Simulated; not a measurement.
# From LDA to G0W0: Sr2Nb2O7 (Cmc2_1)

Wanted: the gap of Sr2Nb2O7 (Cmc2_1) with a many-body correction, and the time that it takes.

Program: an electronic-structure code. Level of theory: LDA, then G0W0 on it, plane waves, PAW. Results are calculated unless marked as measured.

Most raw output is cut from this account.

In doubt: masses and optical values from hybrid runs of this build are listed as unsure (in some of the runs), which bears on the screening that GW takes from such a start.

## (1) Set-up

Symmetry: Cmc2_1, No. 36, orthorhombic system. Conventional cell: a = 3.933 Å, b = 26.726 Å, c = 5.683 Å, α = 90.00°, β = 90.00°, γ = 90.00°. Nearest to Sr lie 12 O at 2.54 to 2.98 Å. Sr has 7 O at 2.44 to 3.03 Å nearest. Nearest to Nb lie 6 O at 1.83 to 2.23 Å. Nearest to Nb lie 6 O at 1.84 to 2.19 Å. Nearest to O lie 2 Nb at 1.95 to 2.07 Å and 2 Sr at 2.54 Å. O has 1 Nb at 1.83 Å and 3 Sr at 2.51 to 2.65 Å nearest. Farther neighbours and most contacts between anions are not listed.

Geometry: measured cell, ions relaxed with LDA. The runs that relaxed it are not among those shown. The default PAW set here is soft_2. Its files were made with PBE.

## (2) The LDA band structure

Levels along a band path and on the mesh show where this functional puts the band edges.

This step: DFT, LDA, plane waves, PAW.

Contents of input.yaml:

```yaml
crystal:
  lattice:
    - [1.9665, -13.363, 0.0]
    - [1.9665, 13.363, 0.0]
    - [0.0, 0.0, 5.683]
  atoms:
    - { symbol: Sr, position: [0.5521877735, 0.4478122265, 0.5350979701] }
    - { symbol: Sr, position: [0.4478122265, 0.5521877735, 0.0350979701] }
    - { symbol: Sr, position: [0.2884570159, 0.7115429841, 0.4875494494] }
    - { symbol: Sr, position: [0.7115429841, 0.2884570159, 0.9875494494] }
    - { symbol: Nb, position: [0.1606484813, 0.8393515187, 0.5150898079] }
    - { symbol: Nb, position: [0.8393515187, 0.1606484813, 0.0150898079] }
    - { symbol: Nb, position: [0.9434264842, 0.0565735158, 0.5349215033] }
    - { symbol: Nb, position: [0.0565735158, 0.9434264842, 0.0349215033] }
    - { symbol: O, position: [0.0935471133, 0.9064528867, 0.3315407553] }
    - { symbol: O, position: [0.9064528867, 0.0935471133, 0.8315407553] }
    - { symbol: O, position: [0.2020724294, 0.7979275706, 0.2582045411] }
    - { symbol: O, position: [0.7979275706, 0.2020724294, 0.7582045411] }
    - { symbol: O, position: [0.5473132226, 0.4526867774, 0.0581390819] }
    - { symbol: O, position: [0.4526867774, 0.5473132226, 0.5581390819] }
    - { symbol: O, position: [0.9940311537, 0.0059688463, 0.2826369759] }
    - { symbol: O, position: [0.0059688463, 0.9940311537, 0.7826369759] }
    - { symbol: O, position: [0.8925161746, 0.1074838254, 0.3171551388] }
    - { symbol: O, position: [0.1074838254, 0.8925161746, 0.8171551388] }
    - { symbol: O, position: [0.3501854685, 0.6498145315, 0.0412420124] }
    - { symbol: O, position: [0.6498145315, 0.3501854685, 0.5412420124] }
    - { symbol: O, position: [0.7875113644, 0.2124886356, 0.234822764] }
    - { symbol: O, position: [0.2124886356, 0.7875113644, 0.734822764] }
kpoints:
  mp_grid: { grid: [6, 6, 4] }
  band_path:
    path:
      - [[0.0, 0.0, 0.0], [-0.5, 0.5, 0.0], [-0.25541402, 0.74458598, 0.0]]
      - [[0.25541402, 0.25541402, 0.0], [0.0, 0.0, 0.0], [0.0, 0.0, 0.5], [0.25541402, 0.25541402, 0.5]]
      - [[-0.25541402, 0.74458598, 0.5], [-0.5, 0.5, 0.5], [-0.5, 0.5, 0.0]]
      - [[0.0, 0.0, 0.0], [0.0, 0.5, 0.0], [0.0, 0.5, 0.5], [0.0, 0.0, 0.5], [-0.5, 0.5, 0.5]]
    npoints: 10
hamiltonian:
  xc: lda
scf:
  occupations: { method: fermi_dirac, width: 0.02 }
  n_extra_bands: 11
output:
  eigenvalues: true
```

On the command line:

```
> dft run input.yaml --threads 24 --pin off --max-ram 82944MiB --backend cuda --events-out ev --progress --plain --runs-dir out --devices 1 --max-vram 78GiB
```

Run time: 3.1 s. Hardware: 1 × NVIDIA GB200 (shared by 2 runs) with 24 threads of Arm Neoverse V2, shared host; peak memory 1.1 GiB; 35 s of CPU time.

This step gave:

| Quantity | Value |
| --- | --- |
| filled bands | 88 |
| gap | 2.652 eV |
| valence top at | S |
| conduction bottom at | Γ |
| least direct gap | 2.747 eV |

Over mesh and path the gap is 2.652 eV, from k = (0.000, 0.500, 0.000) to k = Γ. The least direct gap found is 2.747 eV, at k = Γ.

Electronic bands along the path, in eV, zero at the top of the highest nominally filled band:

```tsv
point	band 85	band 86	band 87	band 88	band 89	band 90	band 91	band 92
Γ	-0.56	-0.47	-0.38	-0.09	2.65	2.93	3.34	3.47
halfway	-0.57	-0.51	-0.34	-0.10	2.69	2.92	3.36	3.38
Y	-0.56	-0.54	-0.30	-0.11	2.73	2.90	3.32	3.39
halfway	-0.49	-0.48	-0.39	-0.07	3.45	3.46	3.67	3.79
C0	-0.17	-0.07	-0.04	-0.01	3.54	4.20	4.50	4.54
jump to Σ0	-0.17	-0.07	-0.04	-0.01	3.54	4.20	4.50	4.54
halfway	-0.54	-0.49	-0.46	-0.05	3.38	3.51	3.71	3.88
Γ	-0.56	-0.47	-0.38	-0.09	2.65	2.93	3.34	3.47
halfway	-0.68	-0.67	-0.42	-0.21	2.83	2.94	3.44	3.72
Z	-0.69	-0.69	-0.45	-0.45	2.94	2.94	3.65	3.65
halfway	-0.60	-0.60	-0.37	-0.37	3.63	3.63	3.94	3.94
A0	-0.26	-0.26	-0.10	-0.10	4.31	4.31	4.61	4.61
jump to E0	-0.26	-0.26	-0.10	-0.10	4.31	4.31	4.61	4.61
halfway	-0.60	-0.60	-0.41	-0.41	3.58	3.58	3.87	3.87
T	-0.72	-0.72	-0.53	-0.53	2.96	2.96	3.57	3.57
halfway	-0.66	-0.63	-0.39	-0.26	2.84	2.88	3.57	3.71
Y	-0.56	-0.54	-0.30	-0.11	2.73	2.90	3.32	3.39
jump to Γ	-0.56	-0.47	-0.38	-0.09	2.65	2.93	3.34	3.47
halfway	-0.53	-0.48	-0.47	-0.05	3.38	3.49	3.68	3.85
S	-0.18	-0.06	-0.06	0.00	3.54	4.21	4.50	4.55
halfway	-0.29	-0.19	-0.09	-0.02	3.88	4.31	4.56	4.56
R	-0.26	-0.26	-0.10	-0.10	4.31	4.31	4.61	4.61
halfway	-0.60	-0.60	-0.38	-0.38	3.60	3.60	3.91	3.91
Z	-0.69	-0.69	-0.45	-0.45	2.94	2.94	3.65	3.65
halfway	-0.70	-0.70	-0.48	-0.48	2.95	2.95	3.61	3.61
T	-0.72	-0.72	-0.53	-0.53	2.96	2.96	3.57	3.57
```

## (3) One-shot GW

G0W0 replaces the xc potential by a self-energy built once from the orbitals of the start. Levels are corrected in the window of bands that the input names, at points of the mesh.

This step: G0W0 on LDA, plane waves, PAW.

Changes to input.yaml since step 2:

```diff
@@ -29,10 +29,3 @@
 kpoints:
-  mp_grid: { grid: [6, 6, 4] }
-  band_path:
-    path:
-      - [[0.0, 0.0, 0.0], [-0.5, 0.5, 0.0], [-0.25541402, 0.74458598, 0.0]]
-      - [[0.25541402, 0.25541402, 0.0], [0.0, 0.0, 0.0], [0.0, 0.0, 0.5], [0.25541402, 0.25541402, 0.5]]
-      - [[-0.25541402, 0.74458598, 0.5], [-0.5, 0.5, 0.5], [-0.5, 0.5, 0.0]]
-      - [[0.0, 0.0, 0.0], [0.0, 0.5, 0.0], [0.0, 0.5, 0.5], [0.0, 0.0, 0.5], [-0.5, 0.5, 0.5]]
-    npoints: 10
+  mp_grid: { grid: [4, 4, 2] }
 hamiltonian:
@@ -40,5 +33,8 @@
 scf:
-  occupations: { method: fermi_dirac, width: 0.02 }
-  n_extra_bands: 11
-output:
-  eigenvalues: true
+  occupations: { method: fixed }
+gw:
+  n_empty_bands: 891
+  ecut_chi: 120.0
+  qp_bands: [v4, c4]
+  qp_kpoints: band_edges
+  screening: { model: contour_deformation }
```

Elapsed: 83 s, on 1 × NVIDIA GB200 (shared by 2 runs) with 24 threads; peak memory 4.4 GiB; 3.5 min of CPU time.

Numbers from this step:

```yaml
bands_summed: 979
rpa_eps_infinity_on_this_mesh_eigenvalues: 4.400, 4.863, 4.890
plane_waves_in_the_screening_matrix: 887
q_points_in_the_mesh: 32
g0w0_gap_over_the_corrected_points: 4.253 eV
k_of_the_valence_top: 0, -0.5, 0
k_of_the_conduction_bottom: 0, 0, 0
starting_gap_on_the_mesh: 2.652 eV
z_at_the_valence_top: 0.7369
z_at_the_conduction_bottom: 0.7864
least_direct_g0w0_gap_over_the_corrected_points: 4.392 eV
```

Over all 14 irreducible mesh points the G0W0 gap is 4.253 eV, from k = (0.000, -0.500, 0.000) to k = Γ. The LDA gap of this run on the mesh is 2.652 eV. The two states that bound the G0W0 gap lie that far apart at the start, so the correction of the gap is 4.253 − 2.652 = +1.601 eV. The start of this run differs from the step before in mesh (6×6×4 and 4×4×2).

Labels follow the order of the start: v1 is the top filled band, c1 the lowest empty one; levels that stay degenerate share a row, the window can cut a multiplet, doubted levels are not marked in this list, bands outside the window were not corrected, and the list may be a part of the corrected levels. The levels before and after the correction (eV, zero at the valence-band top of each column):

```tsv
	conduction bottom	valence top
Kohn-Sham	2.65	0.00
G0W0	4.25	0.00
```

```tsv
	level	occupation	energy (eV)
Kohn-Sham	Γ v3	2	-0.472
Kohn-Sham	Γ v2	2	-0.382
Kohn-Sham	Γ v1	2	-0.090
Kohn-Sham	Γ c1	0	2.652
Kohn-Sham	Γ c2	0	2.928
Kohn-Sham	Γ c3	0	3.335
Kohn-Sham	(0 -0.5 0) v3	2	-0.057
Kohn-Sham	(0 -0.5 0) v2	2	-0.052
Kohn-Sham	(0 -0.5 0) v1	2	0.000
Kohn-Sham	(0 -0.5 0) c1	0	3.542
Kohn-Sham	(0 -0.5 0) c2	0	4.206
Kohn-Sham	(0 -0.5 0) c3	0	4.494
G0W0	Γ v3	2	-0.530
G0W0	Γ v2	2	-0.476
G0W0	Γ v1	2	-0.139
G0W0	Γ c1	0	4.253
G0W0	Γ c2	0	4.525
G0W0	Γ c3	0	4.973
G0W0	(0 -0.5 0) v3	2	-0.059
G0W0	(0 -0.5 0) v2	2	-0.094
G0W0	(0 -0.5 0) v1	2	0.000
G0W0	(0 -0.5 0) c1	0	5.209
G0W0	(0 -0.5 0) c2	0	5.935
G0W0	(0 -0.5 0) c3	0	6.196
```

The parts of the quasiparticle energy for the two states that bound the G0W0 gap, in eV on the run's own scale (QP = start + Σx + Σc − Vxc, with Σc at the quasiparticle energy):

```tsv
edge	k	band	start	Σx	Σc	Vxc	Z	QP
valence top	(0.000, -0.500, 0.000)	88	8.135	−25.918	4.537	−21.047	0.737	7.802
conduction bottom	Γ	89	10.787	−13.346	−4.538	−19.152	0.786	12.055
```

## (4) Spin-orbit coupling in LDA

This run has two-component orbitals with spin-orbit coupling.

This step: DFT, LDA with spin-orbit coupling, plane waves, PAW.

Changes to input.yaml since step 3:

```diff
@@ -29,3 +29,15 @@
 kpoints:
-  mp_grid: { grid: [4, 4, 2] }
+  mp_grid: { grid: [6, 6, 4] }
+  band_path:
+    path:
+      - [0.0, 0.0, 0.0]
+      - [-0.5, 0.5, 0.0]
+      - [-0.25541402, 0.74458598, 0.0]
+      - [0.25541402, 0.25541402, 0.0]
+      - [0.0, 0.0, 0.5]
+      - [0.25541402, 0.25541402, 0.5]
+      - [-0.25541402, 0.74458598, 0.5]
+      - [-0.5, 0.5, 0.5]
+      - [0.0, 0.5, 0.0]
+    npoints: 1
 hamiltonian:
@@ -34,7 +46,7 @@
   occupations: { method: fixed }
-gw:
-  n_empty_bands: 891
-  ecut_chi: 120.0
-  qp_bands: [v4, c4]
-  qp_kpoints: band_edges
-  screening: { model: contour_deformation }
+  n_extra_bands: 22
+magnetization:
+  noncollinear: true
+  spin_orbit: true
+output:
+  eigenvalues: true
```

Wall time 5.6 s (1 × NVIDIA GB200 (shared by 2 runs) with 24 threads); peak memory 1.7 GiB; 68 s of CPU time.

Numbers from this step:

* gap: 2.650 eV
* valence top at: k = (0.000, 0.500, 0.000)
* conduction bottom at: Γ
* least direct gap: 2.746 eV

Over mesh and listed points the gap is 2.650 eV, from k = (0.000, 0.500, 0.000) to k = Γ. The least direct gap found is 2.746 eV, at k = Γ. LDA+SOC against LDA: 2.650 − 2.652 = −0.002 eV, with the same mesh, set of files (read in its fully relativistic form for the spin-orbit run) and cutoff, and both edges at the same k points. The spin-orbit run sees mesh and listed points alone, so its gap is an upper bound: the coupling can move an edge off these points, the more so as this crystal has no centre of inversion, and the change over the zone, its sign included where it is small, is not known.

## (5) The runs together

Each gap is the least one over the points named; times are wall times on shared hosts, not benchmarks. A G0W0 time includes the run's own self-consistent start. Runs with listed points see these and the mesh alone, so an edge that moves elsewhere is missed. Rows marked * are further runs, not shown as steps, whose inputs differ from the G0W0 step on the same start in the columns given; solver thresholds can differ too. Symmetry makes (0.000, 0.500, 0.000) and (0.000, -0.500, 0.000) one point.

```tsv
level	mesh	files, cutoff	bands summed, screening	points	gap (eV)	valence top	conduction bottom	least direct gap (eV)	time
LDA	6×6×4	soft_2 PAW, 420 eV	-	mesh and path	2.652	(0.000, 0.500, 0.000)	Γ	2.747	3.1 s
LDA+SOC	6×6×4	soft_2 PAW, 420 eV	-	mesh and listed points	2.650	(0.000, 0.500, 0.000)	Γ	2.746	5.6 s
G0W0@LDA*	4×4×2	soft_2 PAW, 420 eV	234, 36 eV	all 14 irreducible mesh points	4.669	(0.000, -0.500, 0.000)	Γ	4.809	12 s
G0W0@LDA*	4×4×2	soft_2 PAW, 420 eV	502, 72 eV	all 14 irreducible mesh points	4.273	(0.000, -0.500, 0.000)	Γ	4.418	28 s
G0W0@LDA	4×4×2	soft_2 PAW, 420 eV	979, 120 eV	all 14 irreducible mesh points	4.253	(0.000, -0.500, 0.000)	Γ	4.392	83 s
G0W0@LDA*	2×2×2	soft_2 PAW, 420 eV	502, 72 eV	all 6 irreducible mesh points	4.304	(0.000, -0.500, 0.000)	Γ	4.425	6.7 s
G0W0@LDA*	4×4×2	soft_2 PAW, 420 eV	502, 72 eV, plasmon pole	all 14 irreducible mesh points	4.309	(0.000, -0.500, 0.000)	Γ	4.464	34 s
```

## (6) Summary of results

| Item | Value |
| --- | --- |
| LDA gap over mesh and path | 2.652 eV, from k = (0.000, 0.500, 0.000) to k = Γ |
| G0W0@LDA gap over all 14 irreducible mesh points | 4.253 eV, from k = (0.000, -0.500, 0.000) to k = Γ |
| LDA+SOC gap over mesh and listed points | 2.650 eV |
| GW settings | 4×4×2 mesh, 891 empty bands, screening to 120 eV |
| known limits | finite bands, screening cutoff and k mesh; no spin-orbit coupling in G0W0; screening cutoff under 40 eV in some runs; crude mesh |

Over all 14 irreducible mesh points the G0W0 gap is 4.253 eV, from k = (0.000, -0.500, 0.000) to k = Γ. The LDA gap of this run on the mesh is 2.652 eV. The two states that bound the G0W0 gap lie that far apart at the start, so the correction of the gap is 4.253 − 2.652 = +1.601 eV. The valence state moves by 7.802 − 8.135 = −0.333 eV and the conduction state by 12.055 − 10.787 = +1.268 eV, on the run's own scale; with 234 bands the edge states move by −0.038 and +1.979 eV, so the split between the edges depends on the bands and cutoff. Both edges that LDA shows over mesh and path lie at k points where levels were corrected. Levels at other points were not corrected, so a lower G0W0 gap elsewhere in the zone is not ruled out. From 234 bands and 36 eV to 979 bands and 120 eV the gap moves by 4.253 − 4.669 = −0.416 eV (rung by rung 4.669, 4.273, 4.253 eV); bands and screening cutoff rise together, so their parts are not told apart. A line in one over the bands through the two highest rungs gives 4.253 + (4.253 − 4.273) × 502 / (979 − 502) = 4.232 eV, and through the pair below 4.273 + (4.273 − 4.669) × 234 / (502 − 234) = 3.927 eV. The two differ by 0.305 eV, not under the 0.030 eV asked, so the law does not hold well over these rungs and the limit is not known. With the 2×2×2 mesh in place of the 4×4×2 mesh and all else as in the G0W0@LDA row with 502 bands, the gap differs by 4.304 − 4.273 = +0.031 eV, and that of the start by 2.648 − 2.652 = −0.004 eV. With the plasmon pole model in place of the contour deformation model and all else as in the G0W0@LDA row with 502 bands, the gap differs by 4.309 − 4.273 = +0.036 eV. G0W0 on other starts in this series, not shown as steps and not all at these settings: 4.693 eV on HSE06 (4×4×2, soft_2 PAW, 502 bands, 72 eV) and 4.919 eV on PBE0 (4×4×2, soft_2 PAW, 502 bands, 72 eV). LDA+SOC against LDA: 2.650 − 2.652 = −0.002 eV, with the same mesh, set of files (read in its fully relativistic form for the spin-orbit run) and cutoff, and both edges at the same k points. The spin-orbit run sees mesh and listed points alone, so its gap is an upper bound: the coupling can move an edge off these points, the more so as this crystal has no centre of inversion, and the change over the zone, its sign included where it is small, is not known. What spin-orbit coupling does to the G0W0 levels was not computed, so no sum with the G0W0 gap is formed. The G0W0 runs are scalar-relativistic. G0W0@LDA runs of this series with other atomic data on the same mesh, not shown as steps, give 4.269 eV (hard PAW, 930 eV, 502 bands, screening to 72 eV; the table's row with the same empty bands and screening cutoff has 4.273 eV); where bands and cutoffs differ too, the part of the files is not isolated. A screening cutoff under 40 eV is crude: G0W0@LDA with 234 bands at 36 eV. The 2×2×2 mesh is crude for this cell: the images of its supercell lie only 8 Å apart.

[Paths, hosts, dates, memory and timing lines, banners, echoed tables and standing remarks are left out of the program output.]

[Logs are printed without paths, hosts, clocks, repeated set-up lines and the standing remarks that a program may print on its own settings, such as how far it seeks lower states.]

[Runs of the session that timed out or met a known fault of the program may be left out.]

[Cells called generated may have been cut or substituted from an entry of the Crystallography Open Database or the Materials Project.]

[Hosts, paths, dates, database ids (printed as entryN), source tags and the programs' standing remarks are cut or masked in the printed files.]

[Where an RPA ε∞ is given, it is that of the G0W0 mesh and is not shown converged in it. Names of k-points follow the symmetry that the program found, which can be lower than the space group named. Band edges on a path are those of the sampled points; other points can move an edge, and change direct to indirect where valleys lie close.]

[Hybrid gaps are those of their k-mesh and are not shown converged in it.]
